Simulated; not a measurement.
# H_i (bond centre, by O) in HfO2 (P2_1/c): charge-transition levels and formation energies

Charge states of H_i (bond centre, by O) in HfO2 (P2_1/c), set against the band edges. Model: a cell of 96 host atoms with 1 H put in.

Calculated with an electronic-structure code; place-levels on r2SCAN runs: charge-transition levels and formation energies with image-charge correction and potential alignment at the atomic sites; PAW set soft_1.

Most raw output is cut from this account.

### Step 1. The structure

The cell holds 97 atoms: 32 Hf, 64 O and 1 H. Cell: a = 10.229 Å, b = 10.363 Å, c = 10.593 Å, α = 90.0°, β = 99.5°, γ = 90.0°. It derives from HfO2 (space group P2_1/c). Nearest the centre at fractional (0.586, 0.657, 0.389): H97 at 0.00 Å, Hf73 at 1.02 Å, O84 at 1.02 Å, O91 at 2.17 Å, O35 at 2.24 Å, O81 at 2.27 Å, O78 at 2.57 Å, Hf88 at 2.66 Å.

Screening for the image-charge correction: ε∞ = principal values (4.69, 5.07, 5.10), ε0 = principal values (14.94, 18.84, 20.97), from a response run on this crystal (DFPT, PBEsol) at that run's own cell.

The cell's shortest repeat is 10.2 Å.

### Step 2. Charge states

A transition level is the Fermi level at which two charge states cost the same, so each charge needs its own total energy, at its own relaxed structure.

Each atom starts 0.05 Å or so off its site in a random direction. Forces are taken at one point at (¼, ¼, ¼). The cell holds 1 electron more than the neutral one, with a uniform background that keeps it neutral on the whole.

The sampling was tested on the host first: at the k-points planned (1x1x1 shifted 0.25 0.25 0.25) its energy lies 0.000 eV an atom from the dense-mesh value, under the bound of 0.02 eV set for this test; that bounds the host's error, not the defect's.

One state's input; the others differ in charge, spin, start and seed, and in occupations where the table says so.

Input file qm1.relax/input.yaml:

```yaml
crystal:
  lattice:
    - [5.1147261, 0.0, 0.00439019]
    - [0.0, 5.18131446, 0.0]
    - [-0.87521973, 0.0, 5.22383692]
  atoms:
    - { symbol: Hf, position: [0.27617736, 0.45817268, 0.70826145] }
    - { symbol: Hf, position: [0.72382264, 0.95817268, 0.79173855] }
    - { symbol: Hf, position: [0.72382264, 0.54182732, 0.29173855] }
    - { symbol: Hf, position: [0.27617736, 0.04182732, 0.20826145] }
    - { symbol: O, position: [0.44799702, 0.74237159, 0.97842199] }
    - { symbol: O, position: [0.55200298, 0.24237159, 0.52157801] }
    - { symbol: O, position: [0.55200298, 0.25762841, 0.02157801] }
    - { symbol: O, position: [0.44799702, 0.75762841, 0.47842199] }
    - { symbol: O, position: [0.06994267, 0.3334755, 0.34426316] }
    - { symbol: O, position: [0.93005733, 0.8334755, 0.15573684] }
    - { symbol: O, position: [0.93005733, 0.6665245, 0.65573684] }
    - { symbol: O, position: [0.06994267, 0.1665245, 0.84426316] }
  supercell: [2, 2, 2]
  defects:
    - { interstitial: { symbol: H, position: [0.586124, 0.656826, 0.38854] } }
total_charge: -1
basis:
  ecutwfc: 500
  xc_grid: 2
hamiltonian:
  xc: r2scan
  pseudopotentials: { kind: paw, paw: { folder: soft_1 } }
kpoints:
  mp_grid: { grid: [1, 1, 1], shift: [0.25, 0.25, 0.25] }
scf:
  occupations: { method: fixed }
  max_iter: 100
output:
  forces: true
  charged_corrections:
    epsilon: [[5.04, 0.0, 0.14], [0.0, 5.07, 0.0], [0.14, 0.0, 4.75]]
    static_epsilon: [[20.65, 0.0, 1.35], [0.0, 18.84, 0.0], [1.35, 0.0, 15.26]]
relax:
  f_tol: 0.02
  max_steps: 80
  random_displacement: { amplitude: 0.05, seed: 6818 }
checkpoint:
  write: "../qm1.relax.run"
  compress: false
  write_wavefunctions: true
  write_every: 100000
```

Run with:

```console
$ dft run input.yaml --threads 6 --pin off --max-ram 37683MiB --backend cuda --events-out ev --progress --plain --runs-dir out
```

Defect states can disperse in a cell of this size, so the energy is taken again at a 2×2×2 shifted mesh, on the relaxed structure.

The run of this state that the levels use, under r2SCAN:

Input file qm1.point/input.yaml:

```yaml
crystal:
  checkpoint: "../qm1.relax.run"
  host: checkpoint
total_charge: -1
basis:
  ecutwfc: 500
  xc_grid: 2
hamiltonian:
  xc: r2scan
  pseudopotentials: { kind: paw, paw: { folder: soft_1 } }
kpoints:
  mp_grid: { grid: [2, 2, 2], shift: [0.5, 0.5, 0.5] }
scf:
  occupations: { method: fermi_dirac, width: 0.01 }
  max_iter: 100
output:
  forces: true
  eigenvalues: true
  charged_corrections:
    epsilon: [[5.04, 0.0, 0.14], [0.0, 5.07, 0.0], [0.14, 0.0, 4.75]]
    static_epsilon: [[20.65, 0.0, 1.35], [0.0, 18.84, 0.0], [1.35, 0.0, 15.26]]
    defect_position: [0.586124, 0.656826, 0.38854]
  eigenstates: { localisation: true }
  populations: true
  band_densities: [{ bands: [v1, v1] }, { bands: [c1, c1] }]
  write_density: true
  write_potential: true
  volumetric_format: npy
  elf: true
checkpoint:
  read: "../qm1.relax.run"
  write: "../qm1.point.run"
  compress: false
  write_wavefunctions: false
  write_every: 100000
```

Relaxations under r2SCAN at one point at (¼, ¼, ¼); times on 1 × NVIDIA H100 80GB HBM3 with 6 threads of AMD EPYC 7R13 (Zen 3), shared host:

```
charge  moment (μB)  occupations    outcome  steps  largest displacement against the far atoms (Å)  time
    −1            0        fixed  converged     17                                            1.44  48 s
     0            1        fixed  converged     13                                            1.38  46 s
    +1            0        fixed  converged     14                                            1.71  41 s
    −1            2        fixed  converged     21                                            1.53  77 s
```

Single points under r2SCAN at a 2×2×2 shifted mesh; times on 1 × NVIDIA H100 80GB HBM3 with 6 threads of AMD EPYC 7R13 (Zen 3), shared host:

```csv
charge,moment (μB),occupations,outcome,time
−1,0,fermi-dirac,converged,22 s
0,1,fermi-dirac,converged,42 s
+1,0,fermi-dirac,converged,18 s
−1,2,fermi-dirac,converged,43 s
```

Distances (Å) from H97 to the nearest atoms after relaxation with r2SCAN:

```
charge  moment (μB)      1.       2.      3.       4.       5.       6.
    −1            0  O 0.98   O 2.05  O 2.21  Hf 2.37  Hf 2.39   O 2.41
    −1            2  O 0.97   O 2.10  O 2.15   O 2.31  Hf 2.43  Hf 2.44
     0            1  O 1.03  Hf 2.24  O 2.30   O 2.43   O 2.50  Hf 2.53
    +1            0  O 0.98   O 1.94  O 2.28  Hf 2.36   O 2.50  Hf 2.62
```

### Step 3. Placing the levels, r2SCAN

A charged cell interacts with its images and the background, and its potential has another zero than the host's. place-levels removes the first by a point-charge model, screened by the static dielectric constant since the ions have relaxed around the charge, and the second by comparing potentials at atoms far from the defect.

The host is a run of the defect-free crystal in the same cutoffs, grids and k-points, so that basis and sampling errors cancel in part in the differences. Its band edges come from a run of the primitive cell that searches the zone for them. The host is run in a cell of 24 atoms on a matching mesh. Chemical potentials are energies per atom of H (H2 molecule), run with the same functional and cutoff.

Input file levels.point.yaml:

```yaml
host:
  run: host.point.run
  levels_from: { run: edges.point.run }
states: [qm1.point.run, q0_M1.point.run, qp1.point.run, qm1_M2.point.run]
geometry_from:
  qm1.point.run: qm1.relax.run
  q0_M1.point.run: q0_M1.relax.run
  qp1.point.run: qp1.relax.run
  qm1_M2.point.run: qm1_M2.relax.run
  host.point.run: host.relax.run
chemical_potentials:
  H:
    energy: -15.945394
    dataset: "<sha256 of the dataset>"
epsilon:
  - [5.04, 0.0, 0.14]
  - [0.0, 5.07, 0.0]
  - [0.14, 0.0, 4.75]
static_epsilon:
  - [20.65, 0.0, 1.35]
  - [0.0, 18.84, 0.0]
  - [1.35, 0.0, 15.26]
vertical:
  - { from: qm1.point.run, to: qm1.point_neutral.run }
  - { from: qp1.point.run, to: qp1.point_neutral.run }
  - { from: qm1_M2.point.run, to: qm1_M2.point_neutral.run }
```

Run with:

```console
$ dft place-levels levels.point.yaml -- --threads 6 --pin off --max-ram 37683MiB
```

It took 0.63 s on 6 threads of AMD EPYC 7R13 (Zen 3), shared host.

Under r2SCAN the gap is 4.60 eV, (+1/0) 4.60, (0/−1) 4.74 (outside the gap) (with band filling) eV.

Levels between the charges placed, in eV above the valence top:

|  | gap (eV) | (+1/0) | (0/−1) |
| --- | --- | --- | --- |
| r2SCAN | 4.60 | 4.60 | 4.74 |

Corrections by state:

```csv
charge,moment (μB),image terms and alignment (eV),band filling (eV),ε used,"over the lowest of its charge, as the program ranks them, band filling apart (eV)"
+1,0.0,0.116,-,"principal values (14.94, 18.84, 20.97)",0.000
0,1.0,0.000,-,-,0.000
−1,0.0,0.013,-0.100,"principal values (14.94, 18.84, 20.97)",0.000
−1,2.0,0.023,-,"principal values (14.94, 18.84, 20.97)",0.013
```

The charged structures listed were also run neutral, and place-levels reads from each pair, by the potential or the spins, how wide the charge is by which they differ; that can be the carrier of either run.

| charge | rms radius (Å) | spread where it is widest against the cell (Å) | wide from (Å) | reading |
| --- | --- | --- | --- | --- |
| +1 | 6.8 | 4.82 | 1.75 | wide |
| −1 | 6.8 | 4.75 | 1.75 | wide |

The neutral runs of these pairs need not share the spin of the lowest neutral state, and very wide values only mean spread over the cell.

From the program's caveats on the states, each cut to its opening words:

- charge +1: it parts from the run at its places by a charge that spreads by about 4.8 Å along one vector (1.7 Å or more is wide), by its potential at epsilon [[5.04, 0, [...]
- charge +1: its displacements don't fall off away from the defect: farther atoms stand 0.013 Å off the host's places
- charge 0 (1 μB), −1 (2 μB): flagged: stability check not made
- charge −1: it parts from the run at its places by a charge that spreads by about 4.7 Å along one vector (1.7 Å or more is wide), by its potential at epsilon [[5.04, 0, [...]
- charge −1: a band-filling correction moves a carrier to the host's band edge, which changes its energy by -0.100 eV
- charge −1: the host's ions (past the first shell or, of a walk that freed a part, those that it held) aren't shown at rest: they stand up to 0.170 Å off their sites, 0.56 [...]
- charge −1: its displacements don't fall off away from the defect: farther atoms stand 0.018 Å off the host's places
- charge −1 (2 μB): it parts from the run at its places by a charge that spreads by about 4 Å along one vector (1.7 Å or more is wide), by its potential at epsilon [[5.04, 0, [...]
- charge −1 (2 μB): its displacements don't fall off away from the defect: farther atoms stand 0.016 Å off the host's places
- charge −1 (2 μB): its moments are held at its close (magnetization.spin_locking), by a field of 0.037 eV a Bohr magneton, and its energy and levels are of the state that this [...]

The host's formation energy from the elements is -3.796 eV per atom; it sets how far the chemical potentials can move.

Formation energies (eV), Hf-rich (Δμ(Hf) = 0.00 eV, Δμ(O) = -5.69 eV, Δμ(H) = 0.00 eV):

```
charge  Fermi level at the valence top  at the conduction bottom
    +1                           -1.84                      2.75
     0                            2.76                      2.76
    −1                            7.49                      2.90
```

Formation energies (eV), O-rich (Δμ(O) = 0.00 eV, Δμ(Hf) = -11.39 eV, Δμ(H) = 0.00 eV):

```csv
charge,Fermi level at the valence top,at the conduction bottom
+1,-1.84,2.75
0,2.76,2.76
−1,7.49,2.90
```

### Step 4. The same at the relaxations' own k-points

The relaxations' own energies give the levels at their sampling, for comparison.

Input file levels.relax_mesh.yaml:

```yaml
host:
  run: host.relax.run
  levels_from: { run: edges.relax.run }
states: [qm1.relax.run, q0_M1.relax.run, qp1.relax.run, qm1_M2.relax.run]
chemical_potentials:
  H:
    energy: -15.945394
    dataset: "<sha256 of the dataset>"
```

Run with:

```console
$ dft place-levels levels.relax_mesh.yaml -- --threads 6 --pin off --max-ram 37683MiB
```

It took 0.21 s on 6 threads.

Levels between neighbouring charges, in eV above the valence top:

```csv
,gap (eV),(+1/0),(0/−1)
"one point at (¼, ¼, ¼)",4.60,4.60,4.66
a 2×2×2 shifted mesh,4.60,4.60,4.74
```

Going from one point at (¼, ¼, ¼) to a 2×2×2 shifted mesh moves the levels that carry no band-filling term by up to 0.00 eV and formation energies against the elements by up to 0.07 eV; band-filling terms, which differ between samplings, are in these energies.

### Step 5. Levels against the band edges, PBEsol

PBEsol on the same structure is run to see how far the result rests on the functional, though not on the errors that semilocal functionals share; the sampling changes too, to one point at (¼, ¼, ¼), so differences hold both changes.

qm1.pbesol/input.yaml, as its differences from qm1.point/input.yaml of step 2:

```diff
@@ -5,9 +5,9 @@
 basis:
-  ecutwfc: 500
+  ecutwfc: 420
   xc_grid: 2
 hamiltonian:
-  xc: r2scan
-  pseudopotentials: { kind: paw, paw: { folder: soft_1 } }
+  xc: pbesol
+  pseudopotentials: { kind: paw, paw: { folder: soft_1 }, xc_functional: pbe }
 kpoints:
-  mp_grid: { grid: [2, 2, 2], shift: [0.5, 0.5, 0.5] }
+  mp_grid: { grid: [1, 1, 1], shift: [0.25, 0.25, 0.25] }
 scf:
@@ -30,4 +30,3 @@
 checkpoint:
-  read: "../qm1.relax.run"
-  write: "../qm1.point.run"
+  write: "../qm1.pbesol.run"
   compress: false
```

Run time: 6.2 s. Hardware: 1 × NVIDIA H100 80GB HBM3 with 6 threads; peak memory 1.6 GiB; 14 s of CPU time.

Input file levels.pbesol.yaml:

```yaml
host:
  run: host.pbesol.run
states: [qm1.pbesol.run, q0_M1.pbesol.run, qp1.pbesol.run, qm1_M2.pbesol.run]
geometry_from:
  qm1.pbesol.run: qm1.relax.run
  q0_M1.pbesol.run: q0_M1.relax.run
  qp1.pbesol.run: qp1.relax.run
  qm1_M2.pbesol.run: qm1_M2.relax.run
  host.pbesol.run: host.relax.run
chemical_potentials:
  H:
    energy: -15.609228
    dataset: "<sha256 of the dataset>"
```

Run with:

```console
$ dft place-levels levels.pbesol.yaml -- --threads 6 --pin off --max-ram 37683MiB
```

Wall time 0.28 s (6 threads).

Under PBEsol the gap is 3.98 eV, (+1/0) 4.11 (outside the gap), (0/−1) 3.98 (with band filling) eV.

### Step 6. Cost and result

Levels between neighbouring charges, in eV above each run's own valence top:

|  | gap (eV) | (+1/0) | (0/−1) | GPU time a state at this stage (restarts are quicker than cold starts) |
| --- | --- | --- | --- | --- |
| r2SCAN, 2×2×2 shifted mesh | 4.60 | 4.60 | 4.74 | 31 s |
| PBEsol on r2SCAN structures, (¼, ¼, ¼) | 3.98 | 4.11 | 3.98 | 12 s |

### Step 7. What came out

* gap of the host: 4.60 eV (r2SCAN)
* level (plus 1/0): 4.60 eV above the valence top, at the conduction bottom
* level (0/minus 1): 4.74 eV above the valence top, past the conduction bottom (4.84 eV above the valence top without the band-filling term)
* lowest of the charges placed, just above the valence top (0.02 eV): +1
* lowest of the charges placed, just below the conduction bottom (0.02 eV): +1
* lowest formation energy at mid-gap of the charges run, Hf-rich: 0.46 eV
* lowest formation energy at mid-gap of the charges run, O-rich: 0.46 eV

**Reading.** Of the charges placed (−1, 0 and +1), +1 is the lowest from 0.02 eV above the valence top to 0.02 eV below the conduction bottom, a gap of 4.60 eV. (+1/0) lies 0.00 eV from a band edge, less than the doubt on such levels. Charges above +1 were not placed, so these runs say nothing of levels that involve them. States placed: +1 at 0 μB; 0 at 1 μB; −1 at 0 μB and 2 μB. Other spin states or structures, where not listed, weren't placed. The program finds carriers beyond a band edge of the host and adds a band-filling term at charge −1 (-0.10 eV); steps to such a charge show no bound level, and a defect level inside a band would be read the same way. At charge −1, 0 and +1 the atom put in ends up to 1.7 Å from its starting place, so the name tells the start alone and the levels can join different sites. H is taken at its element; compounds, which aren't counted here, bound the chemical potentials and would shift these formation energies. Going from one point at (¼, ¼, ¼) to a 2×2×2 shifted mesh moves the levels that carry no band-filling term by up to 0.00 eV and formation energies against the elements by up to 0.07 eV; band-filling terms, which differ between samplings, are in these energies. What this leaves open: r2SCAN makes the gap too small and tends to spread out bound carriers; where a gas molecule sets a chemical potential or the host's formation energy, its binding is uncorrected; spin–orbit coupling, which can matter with heavy atoms, is left out; force components of up to 0.13 eV/Å remain in a run at the final settings.

[Logs are printed without paths, hosts, clocks, repeated set-up lines and the standing remarks that a program may print on its own settings, such as how far it seeks lower states.]

[Hosts, paths, dates, database ids (printed as entryN), source tags and the programs' standing remarks are cut or masked in the printed files.]

[Where a table of states has a column of steps, it counts the stored structures, which are thinned; the runs took as many ionic steps or more.]

[A defect's name tells the site on which it was built; relaxed atoms can leave that site.]

[For some hosts the program warned that the k-mesh of the response run may be too coarse for force constants and the static dielectric constant; such warnings are not shown here.]
